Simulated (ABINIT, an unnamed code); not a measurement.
MgO (Periclase), treated twice.

The database entry behind the starting cell differs from later determinations by our own check (about 0.1 % long), so it need not match the best structure at ambient conditions.

The structure is cubic, space group Fm-3m (No. 225). The conventional cell has a = 4.217 Å, b = 4.217 Å, c = 4.217 Å, α = 90.00°, β = 90.00°, γ = 90.00°. Nearest to Mg lie 6 O at 2.11 Å. Nearest to O lie 6 Mg at 2.11 Å. Farther neighbours and most contacts between anions are not listed.

```cif
data_structure
_symmetry_space_group_name_H-M 'P 1'
_symmetry_Int_Tables_number 1
_cell_length_a 2.9819
_cell_length_b 2.9819
_cell_length_c 2.9819
_cell_angle_alpha 60.000
_cell_angle_beta 60.000
_cell_angle_gamma 60.000
_cell_volume 18.75
loop_
_atom_site_label
_atom_site_type_symbol
_atom_site_fract_x
_atom_site_fract_y
_atom_site_fract_z
_atom_site_occupancy
Mg1 Mg 0.00000 0.00000 0.00000 1
O2 O 0.50000 0.50000 0.50000 1
```

The cell and positions come from the Crystallography Open Database and are kept as given unless a step says otherwise.

The first (ABINIT, G0W0 on PBE, norm-conserving files, 8×8×8 mesh, 146 bands, screening to 283 eV, Godby-Needs plasmon pole) moved the gap on the mesh from 4.73 eV to 7.05 eV.

**Question.** What gap does the second give (ABINIT, G0W0 on PBE, norm-conserving files, 8×8×8 mesh, 348 bands, screening to 435.4 eV, Godby-Needs plasmon pole)?

7.12 eV, that is +0.08 eV from the first. More bands and a higher cutoff deepen the correlation part, unequally for the two edges.

In the G0W0 run levels were corrected at 1 k point alone, so a gap called «on the mesh» is the least over those, and an edge elsewhere would be missed.

Wall times in the study that this comes from, which may hold more runs than are used here (ABINIT, PBE, MgO, 2 atoms, k-mesh 8×8×8, cutoff 38 Ha), all on 8 MPI ranks of Arm Neoverse V2, shared host:

| run | bands | screening cutoff | frequencies | wall time |
| --- | --- | --- | --- | --- |
| SCF | – | – | – | 2.8 s |
| states at fixed density | 356 | – | – | 11 s |
| screening | 146 | 10.4 Ha | plasmon pole | 3.7 min |
| G0W0 self-energy | 146 | 10.4 Ha | plasmon pole | 7.3 s |
| screening | 348 | 16 Ha | plasmon pole | 16 min |
| G0W0 self-energy | 348 | 16 Ha | plasmon pole | 52 s |

Each time is that of one step. Some steps read the files of earlier runs, which need not all be listed here.

[Paths, hosts, dates, memory and timing lines, banners, echoed tables and standing remarks are left out of the program output.]

[Logs are printed without paths, hosts, clocks, repeated set-up lines and the standing remarks that a program may print on its own settings, such as how far it seeks lower states.]

[Runs of the session that timed out or met a known fault of the program may be left out.]

[Hosts, paths, dates, database ids (printed as entryN), source tags and the programs' standing remarks are cut or masked in the printed files.]

[G0W0 gaps are taken among the corrected bands and points alone; a level outside them can change the order at an edge.]

[Where the unnamed code stands beside ABINIT at settings called matched, ABINIT's density can come from a denser mesh and the files from another edition; pairs whose starting gaps differed by over 0.03 eV were left out, so agreement reads better than it is.]
